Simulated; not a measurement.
# GdCl3: which magnetic order is lowest

Wanted: the moments of GdCl3 and the energy of each order that was tried.

Program: an electronic-structure code. Level of theory: LDA with U = 6 eV on Gd f; plane-wave spin-polarised DFT, collinear, default PAW files, self-consistent single point. Results are calculated unless marked as measured.

### 1. The starting structure

Symmetry: P6_3/m, No. 176, hexagonal system. The conventional cell has a = 7.363 Å, b = 7.363 Å, c = 4.105 Å, α = 90.00°, β = 90.00°, γ = 120.00°. Nearest to Gd lie 9 Cl at 2.82 to 2.91 Å. Cl has 3 Gd at 2.82 to 2.91 Å nearest. Farther neighbours and most contacts between anions are not listed.

As a file:

```cif
data_structure
_symmetry_space_group_name_H-M 'P 1'
_symmetry_Int_Tables_number 1
_cell_length_a 7.3630
_cell_length_b 7.3630
_cell_length_c 4.1050
_cell_angle_alpha 90.000
_cell_angle_beta 90.000
_cell_angle_gamma 120.000
_cell_volume 192.73
loop_
_atom_site_label
_atom_site_type_symbol
_atom_site_fract_x
_atom_site_fract_y
_atom_site_fract_z
_atom_site_occupancy
Gd1 Gd 0.33333 0.66667 0.25000 1
Gd2 Gd 0.66667 0.33333 0.75000 1
Cl3 Cl 0.39000 0.30270 0.25000 1
Cl4 Cl 0.08730 0.39000 0.75000 1
Cl5 Cl 0.69730 0.08730 0.25000 1
Cl6 Cl 0.61000 0.69730 0.75000 1
Cl7 Cl 0.91270 0.61000 0.25000 1
Cl8 Cl 0.30270 0.91270 0.75000 1
```

### 2. Start 1: ferro ++

The first start has every moment pointing the same way.

input.yaml reads:

```yaml
crystal:
  lattice:
    - [7.363, 0.0, 0.0]
    - [-3.6815, 6.3765450481, 0.0]
    - [0.0, 0.0, 4.105]
  atoms:
    - { symbol: Gd, position: [0.3333333333, 0.6666666667, 0.25], spin: 7.0 }
    - { symbol: Gd, position: [0.6666666667, 0.3333333333, 0.75], spin: 7.0 }
    - { symbol: Cl, position: [0.39, 0.3027, 0.25] }
    - { symbol: Cl, position: [0.0873, 0.39, 0.75] }
    - { symbol: Cl, position: [0.6973, 0.0873, 0.25] }
    - { symbol: Cl, position: [0.61, 0.6973, 0.75] }
    - { symbol: Cl, position: [0.9127, 0.61, 0.25] }
    - { symbol: Cl, position: [0.3027, 0.9127, 0.75] }
magnetization:
  spin_polarized: true
kpoints:
  mp_grid: { grid: [6, 6, 8] }
hamiltonian:
  xc: lda
  hubbard:
    sites: [{ species: Gd, l: f, u_eff: 6.0 }]
    projectors: ortho-atomic
scf:
  occupations: { method: fermi_dirac, width: 0.05 }
checkpoint:
  write: ground.run
  compress: false
  write_wavefunctions: false
  write_every: 100000
```

The run is started by

```
> dft run input.yaml --threads 4 --pin off --max-ram 8192MiB --backend cpu --events-out ev --progress --plain --runs-dir out
```

Numbers of over 12 decimals in the logs are rounded to 6 here.

Log:

```text
Engine: dft, aarch64-unknown-linux-gnu
Pseudopotentials: kind: paw
Pseudopotential: Gd, paw, valence charge 18, recommended cutoff 420 eV (normal), Gd.paw
Pseudopotential: Cl, paw, valence charge 7, recommended cutoff 420 eV (normal), Cl.paw
Functional definition: SPW92
  exchange = slater_x
  correlation = pw_c
Crystal: 8 atoms, lattice volume = 192.732 Å³
Basis set: ecut = 420 eV, 3781 PW (Γ)
Bands: 56, of which v1, the nominal top of the filled ones, is band 39 counted from 1 (38 counted from 0)
Symmetry: 12 space group operations
Space group: P63/m (ITA 176), of the structure as read, at distance tolerance 5.8e-5 Å
Magnetic group: BNS 176.143 (UNI 1373), of the structure as read, at distance tolerance 5.8e-5 Å
k-points: 40 of 288
Non-local potential: Gd, projectors of the file, l = 0: 3, l = 1: 2, l = 2: 2, l = 3: 3
Non-local potential: Cl, projectors of the file, l = 0: 2, l = 1: 2, l = 2: 2
PAW form: soft (Blöchl's): semilocal exchange-correlation on the pseudo side does not see the compensation charge
PAW frozen core: Gd, regenerated for the run's functional, and the local potential with it (the file was generated under x = pbe(κ = 0.804, μ = 0.219515), c = pbe(β = 0.066725))
PAW frozen core: Cl, regenerated for the run's functional, and the local potential with it (the file was generated under x = pbe(κ = 0.804, μ = 0.219515), c = pbe(β = 0.066725))
PAW one-centre angular grid: Gd, 590 points (default); XC on 64 Gauss nodes
PAW one-centre angular grid: Cl, 110 points (default); XC on 64 Gauss nodes
Initial density: superposition of atomic densities (chi_scale 0.1, normalization cell, long waves kept (reshape's long-wave potential 0.09 eV rms))
Starting moments: Σ|m| = 14 μB on 2 of 8 sites
Initial wavefunctions: pseudopotential atomic-orbital guess
Functional: x = slater, c = lda
SCF iter   1: F=—  HF=-24542.380678 eV  |F-HF|=—  |Δ(HF+E_count)|=         —  Δρ=4.85e-2 (↑4.85e-2 ↓3.68e-2)  dr2=3.57e1  dr2_m=2.35e-1  M=13.928 μB ∫|m|=14.052 μB  β_m=0.30  ethr=3.10e-3  ⟨swp⟩=7.9  Hψ=17571  notcnv=0
Mixer restart at iter 1: flushing history
preconditioner: auto → Resta (q_TF=auto, 2.346 Å⁻¹)  ε∞=6.1  [insulator: Δε(μ)=0.229 eV  Ē_g=9.803 eV  σ=0.050 eV  W_gap=0.67  n_scr=44 (ndim 8)  ℏωp=22.1 eV  f_vac=0.077  D(μ)=2.60/eV (n_scr^D=8)  ε∞_Penn≈6.1]
spin=Collinear: Resta preconditioning applied to the charge; magnetization (m = ρ↑ − ρ↓) channel mixes plain (no charge-response kernel on spin).
SCF iter   2: F=—  HF=-24536.315719 eV  |F-HF|=—  |Δ(HF+E_count)|=    6.06e0  Δρ=2.21e-2 (↑2.21e-2 ↓1.86e-2)  dr2=6.19e0  dr2_m=2.83e-1  M=14.000 μB ∫|m|=14.037 μB  β_m=0.38  ethr=3.10e-3  ⟨swp⟩=3.9  Hψ=10338  notcnv=0  defer=215
SCF iter   3: F=—  HF=-24535.159956 eV  |F-HF|=—  |Δ(HF+E_count)|=    1.16e0  Δρ=1.38e-2 (↑1.08e-2 ↓1.38e-2)  dr2=9.53e-1  dr2_m=1.86e-1  M=14.000 μB ∫|m|=14.100 μB  β_m=0.56  ethr=3.10e-3  ⟨swp⟩=3.5  Hψ=8645  notcnv=0  defer=215
SCF iter   4: F=—  HF=-24535.935289 eV  |F-HF|=—  |Δ(HF+E_count)|=   7.75e-1  Δρ=6.51e-3 (↑1.66e-3 ↓6.51e-3)  dr2=1.11e-1  dr2_m=1.72e-2  M=14.000 μB ∫|m|=14.270 μB  β_m=0.72  ethr=1.22e-3  ⟨swp⟩=3.0  Hψ=9688  notcnv=0  defer=215
SCF iter   5: F=—  HF=-24536.082673 eV  |F-HF|=—  |Δ(HF+E_count)|=   1.47e-1  Δρ=1.50e-3 (↑6.94e-4 ↓1.50e-3)  dr2=1.50e-2  dr2_m=5.19e-4  M=14.000 μB ∫|m|=14.322 μB  β_m=0.83  ethr=1.43e-4  ⟨swp⟩=2.2  Hψ=8802  notcnv=0  defer=247
SCF iter   6: F=—  HF=-24536.082413 eV  |F-HF|=—  |Δ(HF+E_count)|=   2.60e-4  Δρ=2.68e-4 (↑2.46e-4 ↓2.68e-4)  dr2=1.62e-3  dr2_m=2.96e-6  M=14.000 μB ∫|m|=14.335 μB  β_m=0.92  ethr=1.92e-5  ⟨swp⟩=2.9  Hψ=8317  notcnv=0  defer=247
SCF iter   7: F=—  HF=-24536.082735 eV  |F-HF|=—  |Δ(HF+E_count)|=   3.22e-4  Δρ=1.18e-4 (↑1.07e-4 ↓1.18e-4)  dr2=2.60e-4  dr2_m=1.66e-6  M=14.000 μB ∫|m|=14.337 μB  β_m=0.96  ethr=2.07e-6  ⟨swp⟩=2.0  Hψ=7887  notcnv=0  defer=247
SCF iter   8: F=—  HF=-24536.082853 eV  |F-HF|=—  |Δ(HF+E_count)|=   1.17e-4  Δρ=4.82e-5 (↑2.87e-5 ↓4.82e-5)  dr2=2.51e-5  dr2_m=8.96e-7  M=14.000 μB ∫|m|=14.336 μB  β_m=0.98  ethr=3.33e-7  ⟨swp⟩=2.0  Hψ=5873  notcnv=0  defer=247
SCF iter   9: F=—  HF=-24536.082865 eV  |F-HF|=—  |Δ(HF+E_count)|=   1.27e-5  Δρ=1.59e-5 (↑1.59e-5 ↓1.37e-5)  dr2=3.84e-6  dr2_m=5.10e-8  M=14.000 μB ∫|m|=14.336 μB  β_m=0.99  ethr=3.22e-8  ⟨swp⟩=2.0  Hψ=7411  notcnv=0  defer=247
SCF iter  10: F=—  HF=-24536.082865 eV  |F-HF|=—  |Δ(HF+E_count)|=   5.39e-7  Δρ=4.84e-6 (↑2.05e-6 ↓4.84e-6)  dr2=1.14e-7  dr2_m=6.86e-9  M=14.000 μB ∫|m|=14.336 μB  β_m=0.99  ethr=4.92e-9  ⟨swp⟩=2.7  Hψ=7464  notcnv=0  defer=247
SCF iter  11: F=-24536.082865 eV  HF=-24536.082865 eV  |F-HF|=2.01e-9  |Δ(HF+E_count)|=   5.92e-8  Δρ=5.90e-7 (↑4.94e-7 ↓5.90e-7)  dr2=1.69e-9  dr2_m=6.07e-11  M=14.000 μB ∫|m|=14.336 μB  ethr=1.28e-10  ⟨swp⟩=1.0  Hψ=11884  notcnv=0
SCF 1 converged in 11 iterations: F = -24536.082865 eV  dr2 = 1.69e-9
  greatest PAW one-centre occupation: 0.997 electrons in one spin orbital (limit 2), on the Gd atom at site 1 (counted from 0), in its partial waves of l = 0
SCF converged after 11 iterations
Magnetization: 14.0000 μB (46.0000 up, 32.0000 down)
Absolute magnetization: 14.3356 μB (∫|ρ↑−ρ↓|, with the PAW one-centre terms)
Spin contamination: 0.0183 ħ² per cell (⟨S²⟩ above its minimum at these occupations)
Per-site moments (μB) at R_I (Å): [(6.987974, 1.163361), (6.987974, 1.163361), (-0.024497, 1.163361), (-0.024497, 1.163361), (-0.024497, 1.163361), (-0.024497, 1.163361), (-0.024497, 1.163361), (-0.024497, 1.163361)]
Free energy (F): -24536.082865 eV
Harris-Foulkes:  -24536.082865 eV  (|F-HF|=2.01e-9)
Internal energy: -24536.082865 eV  (E = F + TS)
E sigma→0 (E₀):  -24536.082865 eV
Fermi energy:    6.999009 eV
--- Per-component energies (eV) ---
  E_band       = -334.985860
  E_kinetic    = 1772.123563
  E_local      = -7102.773104  (includes V_loc(G=0)·N_el)
  E_nonlocal   = 767.249827
  E_hartree    = 2854.925678
  E_xc         = -1100.365490
  E_vxc        = -1236.453971  (∫ρ·V_xc dr)
  E_hubbard    = 0.302869  (on-site DFT+U / exact-exchange correction)
  E_vhub       = -41.608261  (the Hubbard potential's part of the band-sum identity)
  E_paw        = -16240.327020  (= ΣΔE_a)
  E_vpaw       = -203.376894  (= ΣTr[D̂ρ^β])
  E_aug_tail   = 0.000595  (compensation charges beyond the density's cutoff)
  E_ewald      = -5490.920800
  E_core_change = 3.701017  (= ΣΔE_core)
  E_smearing   = -0.000000  (= −TS)
  E_closure    = -0.000000  (closes the sum)
  Σ components = -24536.082865   (vs F -24536.082865, Δ=0.00e0)
Occupation matrices written to <dir>
```

It took 21 s on 4 threads of Arm Neoverse V1, shared host; peak memory 1.1 GiB; 81 s of CPU time.

Site moment by atom:

| atom | site moment (μB) |
| --- | --- |
| Gd1 | 6.99 |
| Gd2 | 6.99 |
| Cl3 | -0.02 |
| Cl4 | -0.02 |
| Cl5 | -0.02 |
| Cl6 | -0.02 |
| Cl7 | -0.02 |
| Cl8 | -0.02 |

The run ends ferromagnetic, with moments up to 6.99 μB.

### 3. Run 2 (antiferro q=(0,0,1/2) +−+−)

Wavevectors q are in fractions of the reciprocal vectors of the first cell as typed.

Opposed moments come next; the k mesh has the same density, so that energies compare.

The cell is doubled to 16 atoms to hold this order.

input.yaml, the sections that differ from step 2:

```yaml
crystal:
  lattice:
    - [7.363, 0.0, 0.0]
    - [-3.6815, 6.3765450481, 0.0]
    - [0.0, 0.0, 8.21]
  atoms:
    - { symbol: Gd, position: [0.3333333333, 0.6666666667, 0.125], spin: 7.0 }
    - { symbol: Gd, position: [0.3333333333, 0.6666666667, 0.625], spin: -7.0 }
    - { symbol: Gd, position: [0.6666666667, 0.3333333333, 0.375], spin: 7.0 }
    - { symbol: Gd, position: [0.6666666667, 0.3333333333, 0.875], spin: -7.0 }
    - { symbol: Cl, position: [0.39, 0.3027, 0.125] }
    - { symbol: Cl, position: [0.39, 0.3027, 0.625] }
    - { symbol: Cl, position: [0.0873, 0.39, 0.375] }
    - { symbol: Cl, position: [0.0873, 0.39, 0.875] }
    - { symbol: Cl, position: [0.6973, 0.0873, 0.125] }
    - { symbol: Cl, position: [0.6973, 0.0873, 0.625] }
    - { symbol: Cl, position: [0.61, 0.6973, 0.375] }
    - { symbol: Cl, position: [0.61, 0.6973, 0.875] }
    - { symbol: Cl, position: [0.9127, 0.61, 0.125] }
    - { symbol: Cl, position: [0.9127, 0.61, 0.625] }
    - { symbol: Cl, position: [0.3027, 0.9127, 0.375] }
    - { symbol: Cl, position: [0.3027, 0.9127, 0.875] }
kpoints:
  mp_grid: { grid: [6, 6, 4] }
# magnetization, hamiltonian, scf, checkpoint: as in step 2
```

Log:

```text
[...]
Crystal: 16 atoms, lattice volume = 385.464 Å³
Basis set: ecut = 420 eV, 7575 PW (Γ)
Bands: 112, of which v1, the nominal top of the filled ones, is band 78 counted from 1 (77 counted from 0)
Symmetry: 6 space group operations
[...]
k-points: 30 of 144
[...]
Starting magnetic order: antiferromagnet; a translation exchanges its spin sublattices: spin-degenerate at every k-point
[...]
SCF iter   1: F=—  HF=-49086.010967 eV  |F-HF|=—  |Δ(HF+E_count)|=         —  Δρ=4.26e-2 (↑4.26e-2 ↓4.26e-2)  dr2=5.46e1  dr2_m=1.91e0  M=-0.000 μB ∫|m|=29.075 μB  β_m=0.30  ethr=3.10e-3  ⟨swp⟩=6.0  Hψ=25010  notcnv=0  defer=161
[...]
SCF iter   1: F=—  HF=-49072.165142 eV  |F-HF|=—  |Δ(HF+E_count)|=         —  Δρ=1.79e-4 (↑1.78e-4 ↓1.79e-4)  dr2=1.40e-4  dr2_m=6.03e-5  M=0.000 μB ∫|m|=28.572 μB  ethr=7.73e-8  ⟨swp⟩=2.5  Hψ=49867  notcnv=0
iteration 1: the SCF starts in the orbital order of the open f shells that the search before it chose, by its bands or by converging an SCF in each of two, with that order's moments; no other order was found more than 0.2 meV higher (one found slightly lower counts as degenerate)
[...]
SCF iter   2: F=—  HF=-49072.165319 eV  |F-HF|=—  |Δ(HF+E_count)|=         —  Δρ=1.10e-4 (↑1.10e-4 ↓1.09e-4)  dr2=1.14e-4  dr2_m=9.13e-6  M=0.000 μB ∫|m|=28.570 μB  β_m=0.30  ethr=7.73e-8  ⟨swp⟩=2.0  Hψ=12318  notcnv=0
[...]
SCF iter   7: F=-49072.165210 eV  HF=-49072.165210 eV  |F-HF|=1.00e-9  |Δ(HF+E_count)|=   1.05e-8  Δρ=5.39e-7 (↑5.39e-7 ↓5.39e-7)  dr2=6.21e-9  dr2_m=6.11e-11  M=0.000 μB ∫|m|=28.570 μB  ethr=8.09e-12  ⟨swp⟩=1.0  Hψ=17052  notcnv=0
SCF 1 converged in 7 iterations: F = -49072.165210 eV  dr2 = 6.21e-9
[...]
SCF converged after 16 iterations (9 of them in the search for the orbital order of the open f shells)
Magnetization: 0.0000 μB (78.0000 up, 78.0000 down)
Absolute magnetization: 28.5688 μB (∫|ρ↑−ρ↓|, with the PAW one-centre terms)
[...]
Per-site moments (μB) at R_I (Å): [(6.988315, 1.163361), (-6.988315, 1.163361), (6.988315, 1.163361), (-6.988315, 1.163361), (-0.00677381, 1.163361), (0.00677381, 1.163361), (-0.00677381, 1.163361), (0.00677381, 1.163361), (-0.00677381, 1.163361), (0.00677381, 1.163361), (-0.00677381, 1.163361), (0.00677381, 1.163361), (-0.00677381, 1.163361), (0.00677381, 1.163361), (-0.00677381, 1.163361), (0.00677381, 1.163361)]
Free energy (F): -49072.165210 eV
[...]
Internal energy: -49072.165210 eV  (E = F + TS)
E sigma→0 (E₀):  -49072.165210 eV
Fermi energy:    7.040266 eV
[...]
Occupation matrices written to <dir>
```

It took 2.9 min on 4 threads; peak memory 2.6 GiB.

Site moment by atom:

| atom | site moment (μB) |
| --- | --- |
| Gd1 | 6.99 |
| Gd2 | -6.99 |
| Gd3 | 6.99 |
| Gd4 | -6.99 |
| Cl5 | -0.01 |
| Cl6 | 0.01 |
| Cl7 | -0.01 |
| Cl8 | 0.01 |
| Cl9 | -0.01 |
| Cl10 | 0.01 |
| Cl11 | -0.01 |
| Cl12 | 0.01 |
| Cl13 | -0.01 |
| Cl14 | 0.01 |
| Cl15 | -0.01 |
| Cl16 | 0.01 |

The run ends antiferromagnetic, with moments up to 6.99 μB.

### 4. Order 3, typed as antiferro +−

A self-consistent run from these starting moments shows which magnetic state they lead to.

input.yaml, the sections that differ from step 3:

```yaml
crystal:
  lattice:
    - [7.363, 0.0, 0.0]
    - [-3.6815, 6.3765450481, 0.0]
    - [0.0, 0.0, 4.105]
  atoms:
    - { symbol: Gd, position: [0.3333333333, 0.6666666667, 0.25], spin: 7.0 }
    - { symbol: Gd, position: [0.6666666667, 0.3333333333, 0.75], spin: -7.0 }
    - { symbol: Cl, position: [0.39, 0.3027, 0.25] }
    - { symbol: Cl, position: [0.0873, 0.39, 0.75] }
    - { symbol: Cl, position: [0.6973, 0.0873, 0.25] }
    - { symbol: Cl, position: [0.61, 0.6973, 0.75] }
    - { symbol: Cl, position: [0.9127, 0.61, 0.25] }
    - { symbol: Cl, position: [0.3027, 0.9127, 0.75] }
kpoints:
  mp_grid: { grid: [6, 6, 8] }
# magnetization, hamiltonian, scf, checkpoint: as in step 3
```

Log:

```text
[...]
Crystal: 8 atoms, lattice volume = 192.732 Å³
Basis set: ecut = 420 eV, 3781 PW (Γ)
Bands: 56, of which v1, the nominal top of the filled ones, is band 39 counted from 1 (38 counted from 0)
[... 1 set-up line as in the run before ...]
[...]
k-points: 40 of 288 (time reversal used)
[...]
Starting moments: Σ|m| = 14 μB on 2 of 8 sites
[...]
Per-site moments (μB) at R_I (Å): [(6.987354, 1.163361), (-6.987354, 1.163361), (0.00785839, 1.163361), (-0.00785843, 1.163361), (0.00785839, 1.163361), (-0.00785843, 1.163361), (0.00785839, 1.163361), (-0.00785843, 1.163361)]
Free energy (F): -24536.081206 eV
[...]
Internal energy: -24536.081206 eV  (E = F + TS)
E sigma→0 (E₀):  -24536.081206 eV
Fermi energy:    7.051506 eV
[...]
Occupation matrices written to <dir>
[key lines of the parts left out:]
SCF converged after 12 iterations
Magnetization: 0.0000 μB (39.0000 up, 39.0000 down)
```

Elapsed: 34 s, on 4 threads; peak memory 1.1 GiB.

Site moment by atom:

| atom | site moment (μB) |
| --- | --- |
| Gd1 | 6.99 |
| Gd2 | -6.99 |
| Cl3 | 0.01 |
| Cl4 | -0.01 |
| Cl5 | 0.01 |
| Cl6 | -0.01 |
| Cl7 | 0.01 |
| Cl8 | -0.01 |

The run ends antiferromagnetic, with moments up to 6.99 μB, 0.207 meV an atom above the first run in free energy.

### 5. Start 4: antiferro q=(0,1/2,0) +−+−

A self-consistent run from these starting moments shows which magnetic state they lead to.

The cell is doubled to 16 atoms to hold this order.

input.yaml, the sections that differ from step 4:

```yaml
crystal:
  lattice:
    - [7.363, 0.0, 0.0]
    - [-7.363, 12.7530900962, 0.0]
    - [0.0, 0.0, 4.105]
  atoms:
    - { symbol: Gd, position: [0.3333333333, 0.3333333334, 0.25], spin: 7.0 }
    - { symbol: Gd, position: [0.3333333333, 0.8333333333, 0.25], spin: -7.0 }
    - { symbol: Gd, position: [0.6666666667, 0.1666666666, 0.75], spin: 7.0 }
    - { symbol: Gd, position: [0.6666666667, 0.6666666666, 0.75], spin: -7.0 }
    - { symbol: Cl, position: [0.39, 0.15135, 0.25] }
    - { symbol: Cl, position: [0.39, 0.65135, 0.25] }
    - { symbol: Cl, position: [0.0873, 0.195, 0.75] }
    - { symbol: Cl, position: [0.0873, 0.695, 0.75] }
    - { symbol: Cl, position: [0.6973, 0.04365, 0.25] }
    - { symbol: Cl, position: [0.6973, 0.54365, 0.25] }
    - { symbol: Cl, position: [0.61, 0.34865, 0.75] }
    - { symbol: Cl, position: [0.61, 0.84865, 0.75] }
    - { symbol: Cl, position: [0.9127, 0.305, 0.25] }
    - { symbol: Cl, position: [0.9127, 0.805, 0.25] }
    - { symbol: Cl, position: [0.3027, 0.45635, 0.75] }
    - { symbol: Cl, position: [0.3027, 0.95635, 0.75] }
kpoints:
  mp_grid: { grid: [6, 3, 8] }
# magnetization, hamiltonian, scf, checkpoint: as in step 4
```

Log:

```text
[...]
Crystal: 16 atoms, lattice volume = 385.464 Å³
Basis set: ecut = 420 eV, 7535 PW (Γ)
Bands: 112, of which v1, the nominal top of the filled ones, is band 78 counted from 1 (77 counted from 0)
Symmetry: 4 space group operations
[...]
k-points: 50 of 144
[...]
Free energy (F): -49072.164821 eV
[...]
Internal energy: -49072.164821 eV  (E = F + TS)
E sigma→0 (E₀):  -49072.164821 eV
Fermi energy:    7.023244 eV
[...]
Occupation matrices written to <dir>
[key lines of the parts left out:]
SCF converged after 16 iterations (9 of them in the search for the orbital order of the open f shells)
Magnetization: 0.0000 μB (78.0000 up, 78.0000 down)
```

The job ended after 5.5 min (4 threads; peak memory 3.6 GiB).

The run ends antiferromagnetic, with moments up to 6.99 μB, 0.0568 meV an atom above the first run in free energy.

### 6. The states side by side

Lowest of the starts tried; no proof of the ground state. Ranking, by row:

| typed order | final state | order kept | energy over the lowest (meV an atom) | energy (meV a magnetic atom) | largest moment (μB) | net moment (μB a cell) | atoms |
| --- | --- | --- | --- | --- | --- | --- | --- |
| ferro ++ | ferromagnetic | yes | 0 | 0 | 6.988 | 14 | 8 |
| antiferro q=(0,0,1/2) +-+- | antiferromagnetic | yes | 0.032 | 0.13 | 6.988 | 0 | 16 |
| antiferro q=(0,1/2,0) +-+- | antiferromagnetic | yes | 0.057 | 0.227 | 6.988 | 0 | 16 |
| antiferro +- | antiferromagnetic | yes | 0.207 | 0.829 | 6.987 | 0 | 8 |

### 7. Against a Heisenberg model

Couplings from a run on the lowest state (constrained moments), the nearest shells, then any above a tenth of the largest J:

| pair | distance (Å) | mean J (meV) | range within the shell (meV) |
| --- | --- | --- | --- |
| Gd–Gd | 4.11 | -0.0352 | 0 |
| Gd–Gd | 4.72 | 0.0780 | 0 |
| Gd–Gd | 7.36 | -3.6e-4 | 0 |
| Gd–Gd | 7.48 | 0.00200 | 0 |
| Gd–Gd | 8.21 | -4.5e-4 | 0 |
| Gd–Gd | 8.43 | -0.00311 | 0 |
| Gd–Gd | 8.75 | 2.0e-5 | 0 |
| Gd–Gd | 10.50 | -4.0e-5 | 0 |

With E = −Σ J e·e over ordered pairs, summed pair by pair out to 11.11 Å, the orders cost (meV a magnetic atom):

| typed order | self-consistent | from the couplings |
| --- | --- | --- |
| ferro ++ | 0.0 | 0.0 |
| antiferro q=(0,0,1/2) +-+- | 0.1 | 0.3 |
| antiferro q=(0,1/2,0) +-+- | 0.2 | 0.3 |
| antiferro +- | 0.8 | 1.0 |

### 8. Outcome

| Property | Result |
| --- | --- |
| lowest state found | ferromagnetic (typed ferro ++) |
| largest site moment in that state | 6.99 μB |
| net moment a cell in that state | 14 μB |
| next state | antiferromagnetic, 0.130 meV a magnetic atom higher |

**Reading.** Of the runs that finished, the ferromagnetic state from the start «ferro ++» lies lowest, with moments up to 6.99 μB, 0.13 meV a magnetic atom below the next, an antiferromagnetic state. The two lowest states lie so close that the mesh, the functional or spin–orbit coupling could swap them. The moments on Gd change by no more than 1 % between the orders, so they keep their size. The couplings rank the orders as the self-consistent runs do; the largest miss is 0.135 meV, on an order at 0.130 meV.

**Limits.** Only 4 distinct end states were reached, which is no proof of the ground state: further patterns and wavevectors are not in the ranking. The cell is a database entry; whether it is the phase that this substance takes at low temperature was not checked, so the results belong to this structure alone. The 4f shell is half filled, so it carries no orbital moment to first order.

[Logs and program files are shortened in this print: banners, set-up blocks, solver, clock and traceback lines can be left out without a mark of their own.]

[Logs are printed without paths, hosts, clocks, repeated set-up lines and the standing remarks that a program may print on its own settings, such as how far it seeks lower states.]

[Hosts, paths, dates, database ids (printed as entryN), source tags and the programs' standing remarks are cut or masked in the printed files.]

[Where a cell is said to come from a database of computed structures, the database is the Materials Project.]
